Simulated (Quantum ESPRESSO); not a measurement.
# RbCl (Fm-3m): thermal conductivity from displaced supercells, part 5 of 7

How well does the lattice of RbCl conduct heat, and how do the transport settings change the answer?

Measurements to reproduce:
- thermal conductivity 2.8 W/m/K near room temperature (given in “Combining the AFLOW GIBBS and Elastic Libraries to efficiently and robustly screen thermo-mechanical properties of solids”, 2017, arXiv:1611.05714)

Quantum ESPRESSO 7.5; DFT LDA, scalar-relativistic, plane waves, GBRV ultrasoft pseudopotentials.

So far, mean eps_inf: step 5 (Born charges and dielectric tensor) 2.52.

The database entry behind the starting cell differs from later determinations by our own check (about 0.5 % short), so it need not match the best structure at ambient conditions.

## Step 6: A displaced supercell

One atom (for the harmonic constants) or a pair of atoms (for the cubic ones) is moved by a few hundredths of an ångström; the forces on all atoms give a column of force constants. The threshold is tight because the forces are small.

System of this step: RbCl. The cell holds 54 atoms: 27 Rb and 27 Cl. Cell: a = 13.522 Å, b = 13.522 Å, c = 13.522 Å, α = 60.0°, β = 60.0°, γ = 60.0°. It derives from RbCl, repeated 3×3×3.

disp-00001.in

```
 &control
    calculation='scf',
    prefix='x',
    outdir='./tmp',
    pseudo_dir='./pseudo',
    tprnfor=.true.,
    disk_io='none',
 /
 &system
    ibrav=0,
    nat=54,
    ntyp=2,
    ecutwfc=40.0,
    ecutrho=240.0,
    occupations='fixed',
    nbnd=218,
 /
 &electrons
    conv_thr=1.0d-11,
    mixing_beta=0.7,
    electron_maxstep=100,
 /
ATOMIC_SPECIES
 Rb     85.4678  Rb.upf
 Cl     35.4500  Cl.upf
CELL_PARAMETERS angstrom
     0.000000000    9.561406344    9.561406344
     9.561406344    0.000000000    9.561406344
     9.561406344    9.561406344    0.000000000
ATOMIC_POSITIONS crystal
 Rb     0.001479085   0.000000000   0.000000000
 Rb     0.333333333   0.000000000   0.000000000
 Rb     0.666666667   0.000000000   0.000000000
 Rb     0.000000000   0.333333333   0.000000000
 Rb     0.333333333   0.333333333   0.000000000
 Rb     0.666666667   0.333333333   0.000000000
 Rb     0.000000000   0.666666667   0.000000000
 Rb     0.333333333   0.666666667   0.000000000
 Rb     0.666666667   0.666666667   0.000000000
 Rb     0.000000000   0.000000000   0.333333333
 Rb     0.333333333   0.000000000   0.333333333
 Rb     0.666666667   0.000000000   0.333333333
 Rb     0.000000000   0.333333333   0.333333333
 Rb     0.333333333   0.333333333   0.333333333
 Rb     0.666666667   0.333333333   0.333333333
 Rb     0.000000000   0.666666667   0.333333333
 Rb     0.333333333   0.666666667   0.333333333
 Rb     0.666666667   0.666666667   0.333333333
 Rb     0.000000000   0.000000000   0.666666667
 Rb     0.333333333   0.000000000   0.666666667
 Rb     0.666666667   0.000000000   0.666666667
 Rb     0.000000000   0.333333333   0.666666667
 Rb     0.333333333   0.333333333   0.666666667
 Rb     0.666666667   0.333333333   0.666666667
 Rb     0.000000000   0.666666667   0.666666667
 Rb     0.333333333   0.666666667   0.666666667
 Rb     0.666666667   0.666666667   0.666666667
 Cl     0.166666667   0.166666667   0.166666667
 Cl     0.500000000   0.166666667   0.166666667
 Cl     0.833333333   0.166666667   0.166666667
 Cl     0.166666667   0.500000000   0.166666667
 Cl     0.500000000   0.500000000   0.166666667
 Cl     0.833333333   0.500000000   0.166666667
 Cl     0.166666667   0.833333333   0.166666667
 Cl     0.500000000   0.833333333   0.166666667
 Cl     0.833333333   0.833333333   0.166666667
 Cl     0.166666667   0.166666667   0.500000000
 Cl     0.500000000   0.166666667   0.500000000
 Cl     0.833333333   0.166666667   0.500000000
 Cl     0.166666667   0.500000000   0.500000000
 Cl     0.500000000   0.500000000   0.500000000
 Cl     0.833333333   0.500000000   0.500000000
 Cl     0.166666667   0.833333333   0.500000000
 Cl     0.500000000   0.833333333   0.500000000
 Cl     0.833333333   0.833333333   0.500000000
 Cl     0.166666667   0.166666667   0.833333333
 Cl     0.500000000   0.166666667   0.833333333
 Cl     0.833333333   0.166666667   0.833333333
 Cl     0.166666667   0.500000000   0.833333333
 Cl     0.500000000   0.500000000   0.833333333
 Cl     0.833333333   0.500000000   0.833333333
 Cl     0.166666667   0.833333333   0.833333333
 Cl     0.500000000   0.833333333   0.833333333
 Cl     0.833333333   0.833333333   0.833333333
K_POINTS automatic
 2 2 2 0 0 0
```

Launch:

```console
OMP_NUM_THREADS=1 mpirun -n 4 pw.x -nk 4 -in disp-00001.in > disp-00001.out
```

Output:

```text
[banner, memory and clock lines left out]
Program PWSCF v.7.5

     Message from routine setup:
     using ibrav=0 with symmetry is DISCOURAGED, use correct ibrav instead

     G-vector sticks info

     bravais-lattice index     =            0
     lattice parameter (alat)  =      25.5526  a.u.
     unit-cell volume          =   11797.5526 (a.u.)^3
     number of atoms/cell      =           54
     number of atomic types    =            2
     number of electrons       =       432.00
     number of Kohn-Sham states=          218
     kinetic-energy cutoff     =      40.0000  Ry
     charge density cutoff     =     240.0000  Ry
     scf convergence threshold =      1.0E-11
     mixing beta               =       0.7000
     number of iterations used =            8  plain     mixing
     Exchange-correlation=  SLA  PZ   NOGX NOGC
                           (   1   1   0   0   0   0   0)

     celldm(1)=  25.552632  celldm(2)=   0.000000  celldm(3)=   0.000000
     celldm(4)=   0.000000  celldm(5)=   0.000000  celldm(6)=   0.000000

     crystal axes: (cart. coord. in units of alat)
               a(1) = (   0.000000   0.707107   0.707107 )
               a(2) = (   0.707107   0.000000   0.707107 )
               a(3) = (   0.707107   0.707107   0.000000 )

     reciprocal axes: (cart. coord. in units 2 pi/alat)
               b(1) = ( -0.707107  0.707107  0.707107 )
               b(2) = (  0.707107 -0.707107  0.707107 )
               b(3) = (  0.707107  0.707107 -0.707107 )

     PseudoPot. # 1 for Rb read from file:
     ./pseudo/Rb.upf
     Pseudo is Ultrasoft + core correction, Zval =  9.0
     Using radial grid of  881 points,  6 beta functions with:
                l(1) =   0
                l(2) =   0
                l(3) =   1
                l(4) =   1
                l(5) =   2
                l(6) =   2
     Q(r) pseudized with  8 coefficients,  rinner =    1.900   1.900   1.900
                                                       1.900   1.900

     PseudoPot. # 2 for Cl read from file:
     ./pseudo/Cl.upf
     Pseudo is Ultrasoft + core correction, Zval =  7.0
     Using radial grid of  909 points,  6 beta functions with:
                l(1) =   0
                l(2) =   0
                l(3) =   1
                l(4) =   1
                l(5) =   2
                l(6) =   2
     Q(r) pseudized with  8 coefficients,  rinner =    1.300   1.300   1.300
                                                       1.300   1.300

     atomic species   valence    mass     pseudopotential
     Rb                9.00    85.46780     Rb( 1.00)
     Cl                7.00    35.45000     Cl( 1.00)

      4 Sym. Ops. (no inversion) found

   Cartesian axes

     site n.     atom                  positions (alat units)
         1        Rb     tau(   1) = (   0.0000000   0.0010459   0.0010459  )
         2        Rb     tau(   2) = (   0.0000000   0.2357023   0.2357023  )
         3        Rb     tau(   3) = (   0.0000000   0.4714045   0.4714045  )
         4        Rb     tau(   4) = (   0.2357023   0.0000000   0.2357023  )
         5        Rb     tau(   5) = (   0.2357023   0.2357023   0.4714045  )
         6        Rb     tau(   6) = (   0.2357023   0.4714045   0.7071068  )
         7        Rb     tau(   7) = (   0.4714045   0.0000000   0.4714045  )
         8        Rb     tau(   8) = (   0.4714045   0.2357023   0.7071068  )
         9        Rb     tau(   9) = (   0.4714045   0.4714045   0.9428090  )
        10        Rb     tau(  10) = (   0.2357023   0.2357023   0.0000000  )
        11        Rb     tau(  11) = (   0.2357023   0.4714045   0.2357023  )
        12        Rb     tau(  12) = (   0.2357023   0.7071068   0.4714045  )
        13        Rb     tau(  13) = (   0.4714045   0.2357023   0.2357023  )
        14        Rb     tau(  14) = (   0.4714045   0.4714045   0.4714045  )
        15        Rb     tau(  15) = (   0.4714045   0.7071068   0.7071068  )
        16        Rb     tau(  16) = (   0.7071068   0.2357023   0.4714045  )
[...]
20        Rb     tau(  20) = (   0.4714045   0.7071068   0.2357023  )
        21        Rb     tau(  21) = (   0.4714045   0.9428090   0.4714045  )
        22        Rb     tau(  22) = (   0.7071068   0.4714045   0.2357023  )
        23        Rb     tau(  23) = (   0.7071068   0.7071068   0.4714045  )
        24        Rb     tau(  24) = (   0.7071068   0.9428090   0.7071068  )
        25        Rb     tau(  25) = (   0.9428090   0.4714045   0.4714045  )
        26        Rb     tau(  26) = (   0.9428090   0.7071068   0.7071068  )
        27        Rb     tau(  27) = (   0.9428090   0.9428090   0.9428090  )
        28        Cl     tau(  28) = (   0.2357023   0.2357023   0.2357023  )
        29        Cl     tau(  29) = (   0.2357023   0.4714045   0.4714045  )
        30        Cl     tau(  30) = (   0.2357023   0.7071068   0.7071068  )
        31        Cl     tau(  31) = (   0.4714045   0.2357023   0.4714045  )
        32        Cl     tau(  32) = (   0.4714045   0.4714045   0.7071068  )
        33        Cl     tau(  33) = (   0.4714045   0.7071068   0.9428090  )
        34        Cl     tau(  34) = (   0.7071068   0.2357023   0.7071068  )
        35        Cl     tau(  35) = (   0.7071068   0.4714045   0.9428090  )
        36        Cl     tau(  36) = (   0.7071068   0.7071068   1.1785113  )
        37        Cl     tau(  37) = (   0.4714045   0.4714045   0.2357023  )
        38        Cl     tau(  38) = (   0.4714045   0.7071068   0.4714045  )
        39        Cl     tau(  39) = (   0.4714045   0.9428090   0.7071068  )
        40        Cl     tau(  40) = (   0.7071068   0.4714045   0.4714045  )
        41        Cl     tau(  41) = (   0.7071068   0.7071068   0.7071068  )
        42        Cl     tau(  42) = (   0.7071068   0.9428090   0.9428090  )
        43        Cl     tau(  43) = (   0.9428090   0.4714045   0.7071068  )
[...]
47        Cl     tau(  47) = (   0.7071068   0.9428090   0.4714045  )
        48        Cl     tau(  48) = (   0.7071068   1.1785113   0.7071068  )
        49        Cl     tau(  49) = (   0.9428090   0.7071068   0.4714045  )
        50        Cl     tau(  50) = (   0.9428090   0.9428090   0.7071068  )
        51        Cl     tau(  51) = (   0.9428090   1.1785113   0.9428090  )
        52        Cl     tau(  52) = (   1.1785113   0.7071068   0.7071068  )
        53        Cl     tau(  53) = (   1.1785113   0.9428090   0.9428090  )
        54        Cl     tau(  54) = (   1.1785113   1.1785113   1.1785113  )

     number of k points=     5
                       cart. coord. in units 2pi/alat
[...]
total energy              =   -2344.60542210 Ry
     estimated scf accuracy    <       0.40123862 Ry

     iteration #  3     ecut=    40.00 Ry     beta= 0.70
     Davidson diagonalization with overlap
     ethr =  9.29E-05,  avg # of iterations =  2.0

     negative rho (up, down):  2.126E+00 0.000E+00

     total energy              =   -2344.68741380 Ry
     estimated scf accuracy    <       0.00816037 Ry

     iteration #  4     ecut=    40.00 Ry     beta= 0.70
     Davidson diagonalization with overlap
     ethr =  1.89E-06,  avg # of iterations =  4.0

     negative rho (up, down):  2.122E+00 0.000E+00

     total energy              =   -2344.68875195 Ry
     estimated scf accuracy    <       0.00035439 Ry

     iteration #  5     ecut=    40.00 Ry     beta= 0.70
     Davidson diagonalization with overlap
     ethr =  8.20E-08,  avg # of iterations =  4.0

     negative rho (up, down):  2.120E+00 0.000E+00

     total energy              =   -2344.68881849 Ry
     estimated scf accuracy    <       0.00001860 Ry

     iteration #  6     ecut=    40.00 Ry     beta= 0.70
     Davidson diagonalization with overlap
     ethr =  4.31E-09,  avg # of iterations =  4.8

     negative rho (up, down):  2.120E+00 0.000E+00

     total energy              =   -2344.68882715 Ry
     estimated scf accuracy    <       0.00000212 Ry

     iteration #  7     ecut=    40.00 Ry     beta= 0.70
     Davidson diagonalization with overlap
     ethr =  4.90E-10,  avg # of iterations =  2.8

     negative rho (up, down):  2.120E+00 0.000E+00

     total energy              =   -2344.68882756 Ry
     estimated scf accuracy    <       0.00000006 Ry

     iteration #  8     ecut=    40.00 Ry     beta= 0.70
     Davidson diagonalization with overlap
     ethr =  1.49E-11,  avg # of iterations =  5.0

     negative rho (up, down):  2.120E+00 0.000E+00

     total energy              =   -2344.68882762 Ry
     estimated scf accuracy    <       0.00000001 Ry

     iteration #  9     ecut=    40.00 Ry     beta= 0.70
     Davidson diagonalization with overlap
     ethr =  2.58E-12,  avg # of iterations =  2.4

     negative rho (up, down):  2.120E+00 0.000E+00

     total energy              =   -2344.68882762 Ry
     estimated scf accuracy    <          1.1E-09 Ry

     iteration # 10     ecut=    40.00 Ry     beta= 0.70
     Davidson diagonalization with overlap
     ethr =  2.61E-13,  avg # of iterations =  3.2

     negative rho (up, down):  2.120E+00 0.000E+00

     total energy              =   -2344.68882762 Ry
     estimated scf accuracy    <          1.3E-10 Ry

     iteration # 11     ecut=    40.00 Ry     beta= 0.70
     Davidson diagonalization with overlap
     ethr =  1.00E-13,  avg # of iterations =  1.8

     negative rho (up, down):  2.120E+00 0.000E+00

     total energy              =   -2344.68882762 Ry
     estimated scf accuracy    <          4.3E-11 Ry

     iteration # 12     ecut=    40.00 Ry     beta= 0.70
     Davidson diagonalization with overlap
     ethr =  1.00E-13,  avg # of iterations =  1.0

     negative rho (up, down):  2.120E+00 0.000E+00

     End of self-consistent calculation

          k = 0.0000 0.0000 0.0000 ( 50557 PWs)   bands (ev):

   -22.1715 -22.1526 -22.1521 -22.1510 -22.1509 -22.1508 -22.1506 -22.1497
   -22.1495 -22.1455 -22.1454 -22.1447 -22.1446 -22.1443 -22.1441 -22.1395
   -22.1392 -22.1390 -22.1381 -22.1381 -22.1377 -22.1376 -22.1372 -22.1371
   -22.1362 -22.1361 -22.1348 -10.6261 -10.6229 -10.6229 -10.6221 -10.6221
   -10.6221 -10.6213 -10.6188 -10.5690 -10.5667 -10.5636 -10.5630 -10.5630
   -10.5628 -10.5628 -10.5626 -10.5625 -10.5620 -10.5596 -10.5572 -10.5420
   -10.5392 -10.5385 -10.5377 -10.5376 -10.5352 -10.5350  -6.5036  -6.5034
    -6.5026  -6.5025  -6.5024  -6.5020  -6.5020  -6.5015  -6.5015  -6.5014
    -6.5006  -6.5003  -6.3837  -6.3836  -6.3828  -6.3827  -6.3819  -6.3818
    -6.3358  -6.3357  -6.3355  -6.3355  -6.3350  -6.3349  -6.3349  -6.3349
    -6.3344  -6.3343  -6.3341  -6.3341  -6.2917  -6.2913  -6.2910  -6.2910
    -6.2908  -6.2906  -6.2906  -6.2904  -6.2902  -6.2902  -6.2899  -6.2895
    -6.2586  -6.2585  -6.2584  -6.2583  -6.2581  -6.2580  -6.2580  -6.2580
    -6.2578  -6.2577  -6.2575  -6.2574  -6.2317  -6.2315  -6.2314  -6.2314
    -6.2305  -6.2305  -6.2304  -6.2303  -6.2303  -6.2302  -6.2302  -6.2302
    -6.2295  -6.2293  -6.2293  -6.2290  -6.2190  -6.2189  -6.2187  -6.1785
[...]
6.3292   7.5667

          k =-0.3536-0.3536 0.3536 ( 50502 PWs)   bands (ev):

[...]
7.0372   7.0372

          k =-0.7071 0.0000 0.0000 ( 50384 PWs)   bands (ev):

[...]
7.1337   7.1337

          k =-0.3536-0.3536-0.3536 ( 50502 PWs)   bands (ev):

[...]
7.0363   7.0380

          k = 0.0000-0.7071 0.0000 ( 50384 PWs)   bands (ev):

[...]
0.7947   0.7955   0.7956   0.9779   0.9797   1.0206   1.0212   1.0214
     1.0219   1.0740   1.0746   1.0756   1.0756   1.0758   1.0758   1.0767
     1.0772   1.1107   1.1108   1.1119   1.1123   1.1124   1.1128   1.1129
     1.1131   1.1141   1.1141   1.1144   1.1150   1.1153   1.1153   1.1160
     1.1167   1.1559   1.1560   1.1571   1.1573   1.1622   1.1892   1.1897
     1.1898   1.1903   1.2949   1.2961   1.2962   1.2973   1.3075   1.3079
     1.3091   1.3093   1.3095   1.3097   1.3110   1.3113   1.3742   1.3753
     1.3759   1.3772   1.3843   1.3843   1.4322   1.4322   1.4339   1.4339
     7.1329   7.1344

     highest occupied, lowest unoccupied level (ev):     1.4763    6.3292

!    total energy              =   -2344.68882762 Ry
     estimated scf accuracy    <          1.7E-12 Ry

     The total energy is the sum of the following terms:
     one-electron contribution =    -487.08095407 Ry
     hartree contribution      =     394.53819893 Ry
     xc contribution           =    -608.38646161 Ry
     ewald contribution        =   -1643.75961088 Ry

     convergence has been achieved in  12 iterations

     negative rho (up, down):  2.120E+00 0.000E+00

     Forces acting on atoms (cartesian axes, Ry/au):

     atom    1 type  1   force =    -0.00000000   -0.00125204   -0.00125204
     atom    2 type  1   force =     0.00000000    0.00013551    0.00013551
     atom    3 type  1   force =     0.00000000    0.00013512    0.00013512
     atom    4 type  1   force =     0.00009769   -0.00002928    0.00003579
     atom    5 type  1   force =     0.00000067    0.00001851    0.00001751
     atom    6 type  1   force =    -0.00009919    0.00003793   -0.00002866
     atom    7 type  1   force =     0.00009919   -0.00002866    0.00003793
     atom    8 type  1   force =    -0.00009769    0.00003579   -0.00002928
     atom    9 type  1   force =    -0.00000067    0.00001751    0.00001851
     atom   10 type  1   force =     0.00009769    0.00003579   -0.00002928
     atom   11 type  1   force =     0.00000067    0.00001751    0.00001851
     atom   12 type  1   force =    -0.00009919   -0.00002866    0.00003793
     atom   13 type  1   force =     0.00001944   -0.00000136   -0.00000136
     atom   14 type  1   force =    -0.00002045   -0.00000252   -0.00000252
     atom   15 type  1   force =    -0.00000398    0.00000412    0.00000412
     atom   16 type  1   force =     0.00000000   -0.00006282   -0.00006033
[...]
atom   47 type  2   force =    -0.00000000   -0.00004210   -0.00004233
     atom   48 type  2   force =    -0.00000000    0.00039663    0.00006407
     atom   49 type  2   force =    -0.00002589    0.00000091   -0.00001636
     atom   50 type  2   force =     0.00002573   -0.00001645    0.00000085
     atom   51 type  2   force =    -0.00000058    0.00001636    0.00001510
     atom   52 type  2   force =     0.00000244    0.00006252    0.00006252
     atom   53 type  2   force =     0.00004311   -0.00002715   -0.00002715
     atom   54 type  2   force =    -0.00004111   -0.00002562   -0.00002562

     Total force =     0.002019     Total SCF correction =     0.000001
     Message from routine punch:
     Nothing written, as per user request (disk_io='none')
```

It took 29 min on 4 MPI ranks of Arm Neoverse V2, shared host.

At this level the gap is 4.85 eV on the k-mesh of the self-consistent run, which can miss the band edges.

(Continued in part 6 of 7.)

[Logs are printed without paths, hosts, clocks, repeated set-up lines and the standing remarks that a program may print on its own settings, such as how far it seeks lower states.]

[Hosts, paths, dates, database ids (printed as entryN), source tags and the programs' standing remarks are cut or masked in the printed files.]

[A step with changed settings may run another functional than the one named; its input shows which.]

[Of the runs on displaced cells, only some may be shown.]
